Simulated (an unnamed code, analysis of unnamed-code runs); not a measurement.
# Na2MoO4 (Fd-3m): Na_Mo, q = −4, part 2 of 2

Aim: the structure, spin and electronic states of Na_Mo in Na2MoO4 (Fd-3m) with charge −4. The model is a cell of 56 host atoms with 1 Mo taken out and 1 Na put in.

unnamed code; plane-wave PAW DFT, PBEsol; relaxation and single points of a defect supercell at fixed charge in a uniform background.

So far: The structure; Relaxation, PBEsol.

## (2) Relaxation, PBEsol (continued)

Level of this step: plane-wave PAW DFT, PBEsol; relaxation of all atoms of a defect supercell at fixed charge in a uniform background; PAW set soft_1 (unnamed code).

The steps of the relaxation:

| step | energy less that of the first step (eV) | largest force component (eV/Å) |
| --- | --- | --- |
| 1 | 0.0000 | 5.0834 |
| 2 | -4.5725 | 2.6582 |
| 3 | -6.5928 | 0.7360 |
| 4 | -6.9375 | 0.0946 |
| 5 | -6.9437 | 0.1372 |
| 6 | -6.9557 | 0.0192 |
| 7 | -6.9562 | 0.0115 |
| 8 | -6.9564 | 0.0090 |
| 9 | -6.9566 | 0.0011 |

The atoms that moved most (Å, from the sites as typed, ahead of the random displacement, the mean shift of all atoms taken out):

| atom | dx | dy | dz | length |
| --- | --- | --- | --- | --- |
| O49 | -0.263 | -0.246 | -0.246 | 0.436 |
| O30 | -0.263 | 0.246 | 0.246 | 0.436 |
| O39 | 0.263 | -0.246 | 0.246 | 0.436 |
| O36 | 0.263 | 0.246 | -0.246 | 0.436 |
| O43 | 0.060 | -0.092 | -0.067 | 0.128 |
| O26 | -0.060 | 0.092 | -0.067 | 0.128 |
| O48 | 0.060 | 0.091 | 0.067 | 0.128 |
| O44 | 0.060 | 0.067 | 0.091 | 0.128 |

The largest force component ends at 0.0011 eV/Å, within the tolerance of 0.01 eV/Å. The energy fell by 6.96 eV, counted from the randomly displaced start.

Neighbours of Na20 at the end:

| atom | distance (Å) |
| --- | --- |
| O49 | 2.210 |
| O30 | 2.210 |
| O39 | 2.210 |
| O36 | 2.210 |
| Na3 | 3.699 |
| Na9 | 3.699 |
| Na10 | 3.699 |
| Na13 | 3.700 |
| Na4 | 3.700 |
| Na8 | 3.700 |
| Na14 | 3.700 |
| Na7 | 3.700 |
| Na5 | 3.716 |
| Na2 | 3.716 |
| Na16 | 3.717 |
| Na11 | 3.717 |

## (3) Single point on the relaxed structure

This run also reports how far each state near the gap is spread, and the spin density at the nuclei.

qm4_M1.point/input.yaml reads:

```yaml
crystal:
  checkpoint: "../qm4_M1.relax_smeared.run"
  host: checkpoint
total_charge: -4
basis:
  ecutwfc: 420
  xc_grid: 2
hamiltonian:
  xc: pbesol
  pseudopotentials: { kind: paw, paw: { folder: soft_1 }, xc_functional: pbe }
kpoints:
  mp_grid: { grid: [1, 1, 1] }
magnetization:
  spin_polarized: true
  initial_magnetization: 1
  spin_locking: { lock_magnetization: hard }
scf:
  occupations: { method: fermi_dirac, width: 0.01 }
  max_iter: 60
output:
  forces: true
  eigenvalues: true
  charged_corrections:
    epsilon: 2.94
    static_epsilon: 6.43
    defect_position: [0.5, 0.5, 0.5]
  eigenstates: { localisation: true }
  populations: true
  efg: {}
  band_densities: [{ bands: [v1, v1] }, { bands: [c1, c1] }]
  write_density: true
  write_potential: true
  volumetric_format: npy
  elf: true
checkpoint:
  read: "../qm4_M1.relax_smeared.run"
  write: "../qm4_M1.point.run"
  compress: false
  write_wavefunctions: false
  write_every: 100000
```

Started as:

```bash
> dft run input.yaml --threads 4 --pin off --max-ram 7536MiB --backend cpu --events-out ev --progress --plain --runs-dir out
```

Numbers of over 12 decimals in the logs are rounded to 6 here.

The program printed:

```text
[...]
crystal.checkpoint: the structure is that of <dir>, a `relax` run, at its step 9: its result, under pbesol at a charge of -4 e; 56 atoms read, 0 with a starting moment; crystal.structure_sha256 for this input is
Mo: output.efg is read without spin–orbit coupling, which moves field gradients at and beside such atoms by some per cent and up to a factor of two; PAW files take it under magnetization.noncollinear and magnetization.spin_orbit
[...]
Crystal: 56 atoms, lattice volume = 750.087 Å³
Basis set: ecut = 420 eV, 14771 PW (Γ), exchange–correlation on 128×128×128 points (8 copies of the dense FFT grid, shifted against one another)
Bands: 280, of which v1, the nominal top of the filled ones, is band 224 counted from 1 (223 counted from 0)
Symmetry: 1 space group operations
[...]
k-points: 1
[...]
Stability of the state it starts from, as read at its close in the collinear treatment: not read negative (Ritz values of 1 − χ₀K, real part plus size of imaginary part, from 0.23 to 0.34, by its mixing steps under no symmetry); [...]
Starting moments: Σ|m| = 1 μB on 56 of 56 sites; this step starts from the density that it was given
[...]
SCF iter   1: F=—  HF=-77315.918994 eV  |F-HF|=—  |Δ(HF+E_count)|=         —  Δρ=1.63e-6 (↑1.55e-7 ↓1.63e-6)  dr2=3.20e-8  dr2_m=4.49e-9  M=1.000 μB ∫|m|=1.185 μB  β_m=0.30  ethr=2.27e-11  ⟨swp⟩=3.0  Hψ=1382  notcnv=0
[...]
spin=Collinear: Resta preconditioning applied to the charge; magnetization (m = ρ↑ − ρ↓) channel mixes plain (no charge-response kernel on spin).
SCF iter   2: F=—  HF=-77315.918994 eV  |F-HF|=—  |Δ(HF+E_count)|=   4.11e-8  Δρ=2.17e-5 (↑5.17e-7 ↓2.17e-5)  dr2=5.61e-6  dr2_m=7.84e-7  M=1.000 μB ∫|m|=1.185 μB  β_m=0.16  ethr=7.16e-12  ⟨swp⟩=7.0  Hψ=2377  notcnv=0  recentre
SCF iter   3: F=-77315.918994 eV  HF=-77315.918994 eV  |F-HF|=2.52e-8  |Δ(HF+E_count)|=   4.12e-8  Δρ=1.57e-6 (↑1.11e-7 ↓1.57e-6)  dr2=3.00e-8  dr2_m=4.12e-9  M=1.000 μB ∫|m|=1.185 μB  ethr=7.16e-12  ⟨swp⟩=5.0  Hψ=2413  notcnv=0
SCF 1 converged in 3 iterations: F = -77315.918994 eV  dr2 = 3.00e-8
[...]
SCF converged after 3 iterations
[...]
Magnetization: 1.0000 μB (224.0000 up, 223.0000 down)
Absolute magnetization: 1.1859 μB (∫|ρ↑−ρ↓|, with the PAW one-centre terms)
[...]
Per-site moments (μB) at R_I (Å): [(-0.000111877, 0.962739), (0.00102302, 0.863303), (0.00100428, 0.865077), [... 53 left out ...]
Free energy (F): -77315.918994 eV
[...]
Internal energy: -77315.903641 eV  (E = F + TS)
E sigma→0 (E₀):  -77315.911318 eV
Entropy (-TS):   -0.015353 eV (-0.274 meV/atom)
Fermi energy:    6.824023 (↑ 7.168761, ↓ 6.824023) eV
[...]
--- Forces (eV/Å), atoms counted from 1 ---
  atom   1  Na    -0.00009931    -0.00030514    -0.00011260
  atom   2  Na    -0.00039617     0.00022430    -0.00004699
  [... 1 atom left out ...]
  atom   4  Na     0.00014635    -0.00015586     0.00014218
  [... 3 atoms left out ...]
  atom   8  Na     0.00015114    -0.00040595     0.00021583
  atom   9  Na    -0.00004893     0.00018510    -0.00025895
  atom  10  Na    -0.00029204    -0.00033631    -0.00015364
  [... 3 atoms left out ...]
  atom  14  Na    -0.00001886    -0.00029659     0.00007595
  [... 5 atoms left out ...]
  atom  20  Na     0.00048236     0.00004637     0.00011737
  [... 9 atoms left out ...]
  atom  30  O     -0.00035753     0.00077317    -0.00035353
  [... 5 atoms left out ...]
  atom  36  O      0.00103618     0.00011963     0.00032519
  [... 2 atoms left out ...]
  atom  39  O      0.00048232    -0.00059071    -0.00024774
  [... 9 atoms left out ...]
  atom  49  O     -0.00060699     0.00004272     0.00016767
  [... 7 atoms left out ...]
  max |Σ_I F_I| component: 1.24e-5 eV/Å
--- PAW observables at the nuclei: V_zz in 10²¹ V/m², potentials from the cell's mean, atoms counted from 1 ---
  [... 6 lines on atoms farther from the defect left out ...]
  atom   4  Na V_zz =    -2.326036   η = 0.3705   by run symmetry: allowed
            electrostatic potential = -978.915919 V   contact ρ = 5895.934118 e/Å³   contact ρ_s (e/Å³): all electrons +0.019478, valence +0.020370
  [... 6 lines on atoms farther from the defect left out ...]
  atom   8  Na V_zz =    -2.326745   η = 0.3704   by run symmetry: allowed
[...]
atom   9  Na V_zz =    -2.326474   η = 0.3703   by run symmetry: allowed
[...]
atom  10  Na V_zz =    -2.326434   η = 0.3702   by run symmetry: allowed
[...]
atom  14  Na V_zz =    -2.326663   η = 0.3704   by run symmetry: allowed
[...]
atom  20  Na V_zz =    +0.005023   η = 0.4670   by run symmetry: allowed
[...]
atom  30  O  V_zz =    +5.651022   η = 0.1006   by run symmetry: allowed
[...]
atom  36  O  V_zz =    +5.651825   η = 0.1009   by run symmetry: allowed
[...]
atom  39  O  V_zz =    +5.648738   η = 0.1018   by run symmetry: allowed
[...]
atom  49  O  V_zz =    +5.651888   η = 0.1001   by run symmetry: allowed
[...]
--- Charged-cell corrections in eV (Makov–Payne, q = -4.000 e, ε = 2.940 of the electrons, 6.430 with the ions) ---
[...]
E_corr1          = +12.235699  (monopole, q²α_M/2εL)
  F Makov-Payne    = n/a  (the rows are of the electrons' constant alone; dft place-levels tells what screens the charge)
[...]
--- Band table (eV) ---
[...]
--- Löwdin populations: 56 sites ---
  site symbol       q [e]    m [muB]
     0     Na      8.2778    -0.0005
     1     Na      8.2964    -0.0033
  [... 1 atom left out ...]
     3     Na      8.2961    -0.0015
  [... 3 atoms left out ...]
     7     Na      8.2961    -0.0015
     8     Na      8.2961    -0.0015
     9     Na      8.2961    -0.0015
  [... 3 atoms left out ...]
    13     Na      8.2961    -0.0015
  [... 5 atoms left out ...]
    19     Na      8.3210    -0.0071
  [... 9 atoms left out ...]
    29      O      7.1455     0.2729
  [... 5 atoms left out ...]
    35      O      7.1454     0.2730
  [... 2 atoms left out ...]
    38      O      7.1455     0.2730
  [... 9 atoms left out ...]
    48      O      7.1455     0.2729
  [... 7 atoms left out ...]
  spilling = 0.005162 (of n_electrons = 447.000000)
--- Band densities, each state counted as filled ---
  window                                       electrons  max residual (eV)  cut levels
  bands: [v1, v1]                    1.000000 + 1.000000             7.2e-9           1
  bands: [c1, c1]                    1.000000 + 1.000000             1.5e-7           0
```

Elapsed: 18 s, on 4 threads of Arm Neoverse V2, shared host; peak memory 1.4 GiB; 66 s of CPU time.

The column dr2 measures how far the density is from self-consistency, as an energy; F and HF (Harris–Foulkes) agree once it is small.

States next to the filling edge at the first k-point, on the run's own zero (eigenstates.tsv). The participation number counts the atoms that a state is spread over, of 56; bands count from 0.

| spin | band | energy (eV) | occupation | participation | largest share on | share |
| --- | --- | --- | --- | --- | --- | --- |
| down | 218 | 6.763 | 1.00 | 5.6 | O49 | 0.22 |
| down | 219 | 6.764 | 1.00 | 5.5 | O30 | 0.22 |
| down | 220 | 6.764 | 1.00 | 5.5 | O39 | 0.22 |
| down | 221 | 6.785 | 0.98 | 5.2 | O36 | 0.22 |
| down | 222 | 6.823 | 0.52 | 5.2 | O36 | 0.24 |
| down | 223 | 6.824 | 0.51 | 5.2 | O30 | 0.24 |
| down | 224 | 7.751 | 0.00 | 16.5 | Mo19 | 0.14 |
| down | 225 | 7.755 | 0.00 | 16.9 | Mo17 | 0.11 |
| down | 226 | 7.799 | 0.00 | 10.9 | Mo24 | 0.18 |
| down | 227 | 7.799 | 0.00 | 10.9 | Mo22 | 0.18 |
| down | 228 | 7.800 | 0.00 | 12.1 | Mo21 | 0.14 |
| up | 218 | 6.337 | 1.00 | 5.5 | O39 | 0.22 |
| up | 219 | 6.337 | 1.00 | 5.5 | O30 | 0.22 |
| up | 220 | 6.566 | 1.00 | 5.2 | O30 | 0.22 |
| up | 221 | 6.576 | 1.00 | 5.4 | O39 | 0.22 |
| up | 222 | 6.576 | 1.00 | 5.4 | O30 | 0.22 |
| up | 223 | 6.579 | 1.00 | 5.4 | O49 | 0.22 |
| up | 224 | 7.754 | 0.00 | 16.5 | Mo19 | 0.14 |
| up | 225 | 7.757 | 0.00 | 16.9 | Mo17 | 0.10 |
| up | 226 | 7.799 | 0.00 | 10.9 | Mo24 | 0.18 |
| up | 227 | 7.799 | 0.00 | 10.9 | Mo22 | 0.18 |
| up | 228 | 7.800 | 0.00 | 12.0 | Mo21 | 0.14 |

Löwdin populations of the atoms near the centre, and their excess over far atoms of the same element, which can also hold differences between inequivalent host sites (the log counts sites from 0):

| atom | distance from the centre (Å) | electrons | excess |
| --- | --- | --- | --- |
| Na20 | 0.00 | 8.321 | 0.043 |
| O36 | 2.21 | 7.145 | 0.434 |
| O30 | 2.21 | 7.145 | 0.434 |
| O49 | 2.21 | 7.146 | 0.434 |
| O39 | 2.21 | 7.145 | 0.434 |
| Na8 | 3.70 | 8.296 | 0.018 |
| Na10 | 3.70 | 8.296 | 0.018 |
| Na4 | 3.70 | 8.296 | 0.018 |

The largest moments in the atoms' spheres: O39 0.22, O36 0.22, O30 0.22, O49 0.22, Mo18 0.00, Mo17 0.00 μB.

Isotropic hyperfine couplings from the contact spin densities (Fermi contact term with core polarisation, no dipolar part), the largest:

| atom | isotope | distance from the centre (Å) | contact spin density (e/Å³) | A (MHz) |
| --- | --- | --- | --- | --- |
| Na20 | 23Na | 0.00 | -0.0741 | -13.0 |
| O39 | 17O | 2.21 | 0.0490 | -4.4 |
| O36 | 17O | 2.21 | 0.0490 | -4.4 |
| O30 | 17O | 2.21 | 0.0489 | -4.4 |
| O49 | 17O | 2.21 | 0.0489 | -4.4 |
| Na7 | 23Na | 3.70 | 0.0195 | 3.4 |
| Na4 | 23Na | 3.70 | 0.0195 | 3.4 |
| Na14 | 23Na | 3.70 | 0.0195 | 3.4 |
| Na9 | 23Na | 3.70 | 0.0194 | 3.4 |
| Na8 | 23Na | 3.70 | 0.0192 | 3.4 |

Spin density in the ac plane at fractional y = 0.500, through the centre, with atoms of Mo and Na within 0.45 Å of it.

Values in units of 1e-3 e/Å³, 13 rows by 16 columns, each cell a mean:
```
-1.6 -0.6 -0.1  0.0  0.0  0.0  0.0 -0.1 -0.1 -0.1  0.0  0.0  0.0  0.0 -0.3 -1.3
-0.4 -0.1  0.0  0.0 -0.1 -0.1 -0.1 -0.2 -0.2 -0.1 -0.1 -0.1 -0.1  0.0  0.0 -0.2
 0.0  0.0 -0.1 -0.1 -0.2 -0.2 -0.3 -0.4 -0.5 -0.4 -0.3 -0.2 -0.2 -0.1  0.0  0.0
 0.0  0.0 -0.1 -0.1  0.2  0.1 -0.5 -0.7 -0.8 -0.6 -0.1  0.2  0.0 -0.1 -0.1  0.0
 0.0 -0.1 -0.1  0.2  1.5  2.3  0.5 -0.6 -0.7 -0.2  1.8  2.0  0.5 -0.1 -0.1  0.0
-0.1 -0.1 -0.3 -0.5  0.0  0.7  0.1 -0.2 -0.3 -0.1  0.5  0.3 -0.4 -0.4 -0.2 -0.1
-0.1 -0.2 -0.4 -1.0 -1.4 -1.3 -0.7 -0.8 -1.2 -0.4 -1.1 -1.4 -1.2 -0.6 -0.2 -0.1
-0.1 -0.1 -0.2 -0.2  0.7  1.6  0.4 -0.3 -0.3  0.0  1.4  1.2  0.0 -0.3 -0.1 -0.1
 0.0 -0.1 -0.1  0.1  1.2  1.7  0.1 -0.7 -0.7 -0.4  1.4  1.6  0.4 -0.1 -0.1  0.0
 0.0  0.0 -0.1 -0.1 -0.1 -0.2 -0.5 -0.7 -0.7 -0.6 -0.3 -0.1 -0.1 -0.1 -0.1  0.0
 0.0  0.0  0.0 -0.1 -0.2 -0.2 -0.2 -0.3 -0.4 -0.3 -0.2 -0.2 -0.1 -0.1  0.0  0.0
-0.7 -0.1  0.0  0.0  0.0  0.0 -0.1 -0.1 -0.1 -0.1  0.0 -0.1  0.0  0.0 -0.1 -0.5
-1.8 -0.8 -0.1  0.0  0.0  0.0  0.0 -0.1 -0.1 -0.1  0.0  0.0  0.0  0.0 -0.5 -1.5
```
Columns run along a (9.1 Å), rows up along c (9.1 Å). Atoms in or near the plane, at fractional coordinates: Mo at (0.00, 0.00), Na at (0.50, 0.50).

ELF in the ac plane at fractional y = 0.500, through the centre, with atoms of Mo and Na within 0.45 Å of it. It is the smooth field of the valence electrons, not physical close to the nuclei.

Ten even steps from '_' (0.01) to '@' (0.70), each cell a mean:
```
%%@@++::::______________________________..::::##@@
%%**--====..____________________________::++--==##
::::++##++..____________________________--****--::
..--****==______________________________::++**==::
__..::::..________________________________..::::..
__________________________________________________
______________....::..______..::::..______________
______________::==++--..____::====--..____________
______________::++++--______..==++==..____________
______________::----__..--::__..----..____________
______________....__..**####==__....______________
____________________--##==****..__________________
____________________::##**##++____________________
______________..::..__--**++..__::::______________
______________::====..________--++--..____________
______________::==++--..____::++++==..____________
______________..----::..____::----::______________
__________________________________________________
____..______________________________________....__
..::====::______________________________..--==--..
..--**##++..____________________________--**##==::
++--==**++..____________________________--**++--==
@@%%==----..____________________________::----**@@
**@@**....________________________________..--%%%%
```
Columns run along a (9.1 Å), rows up along c (9.1 Å). Atoms in or near the plane, at fractional coordinates: Mo at (0.00, 0.00), Na at (0.50, 0.50).

Valence density in the ac plane at fractional y = 0.500, through the centre, with atoms of Mo and Na within 0.45 Å of it. It is the smooth field of the valence electrons, not physical close to the nuclei.

Values in e/Å³, 13 rows by 16 columns, each cell a mean:
```
 5  1  0  0  0  0  0  0  0  0  0  0  0  0  1  4
 0  0  0  0  0  0  0  0  0  0  0  0  0  0  0  0
 0  0  0  0  0  0  0  0  0  0  0  0  0  0  0  0
 0  0  0  0  0  0  0  0  0  0  0  0  0  0  0  0
 0  0  0  0  0  0  0  0  0  0  0  0  0  0  0  0
 0  0  0  0  0  0  0  2  3  0  0  0  0  0  0  0
 0  0  0  0  0  0  0  8 14  1  0  0  0  0  0  0
 0  0  0  0  0  0  0  1  1  0  0  0  0  0  0  0
 0  0  0  0  0  0  0  0  0  0  0  0  0  0  0  0
 0  0  0  0  0  0  0  0  0  0  0  0  0  0  0  0
 0  0  0  0  0  0  0  0  0  0  0  0  0  0  0  0
 1  0  0  0  0  0  0  0  0  0  0  0  0  0  0  1
 6  2  0  0  0  0  0  0  0  0  0  0  0  0  1  5
```
Columns run along a (9.1 Å), rows up along c (9.1 Å). Atoms in or near the plane, at fractional coordinates: Mo at (0.00, 0.00), Na at (0.50, 0.50).

## (4) Summary of results

```json
{
  "charge": "−4",
  "total moment": "1.00 μB, locked in the input",
  "energy gained in the first finished relaxation of this state as set up": "6.96 eV, from the randomly displaced start",
  "largest displacement from the ideal sites": "0.44 Å",
  "neighbours of Na20": "O 2.21, O 2.21, O 2.21, O 2.21, Na 3.70, Na 3.70, Na 3.70, Na 3.70, Na 3.70, Na 3.70, Na 3.70, Na 3.70, Na 3.72, Na 3.72 Å",
  "move of Na20 off its site": "0.00 Å",
  "states at the filling edge": "filled in part",
  "largest moment in an atom's sphere": "0.22 μB on O39; 3 others come within a tenth of that"
}
```

What this shows: At charge −4 the cell relaxes by 6.96 eV from its start (a figure that depends in part on that start) in its first finished relaxation; after the last one (PBEsol) atoms stand up to 0.44 Å from the ideal sites. The energy fell by 6.957 eV from the randomly displaced start; against the sites as typed, O49 ends farthest off, by 0.44 Å, once the mean shift is taken out. Under PBEsol at the zone centre alone, some levels at the filling edge are filled in part, under a smearing of 0.01 eV. What this leaves open: sampling at the zone centre alone can move energies of charged and open-shell states by tenths of an eV or more in cells of this size; PBEsol makes the gap too small and tends to spread out bound carriers.

[Logs are printed without paths, hosts, clocks, repeated set-up lines and the standing remarks that a program may print on its own settings, such as how far it seeks lower states.]

[Hosts, paths, dates, database ids (printed as entryN), source tags and the programs' standing remarks are cut or masked in the printed files.]

[A defect's name tells the site on which it was built; relaxed atoms can leave that site.]

[For some hosts the program warned that the k-mesh of the response run may be too coarse for force constants and the static dielectric constant; such warnings are not shown here.]
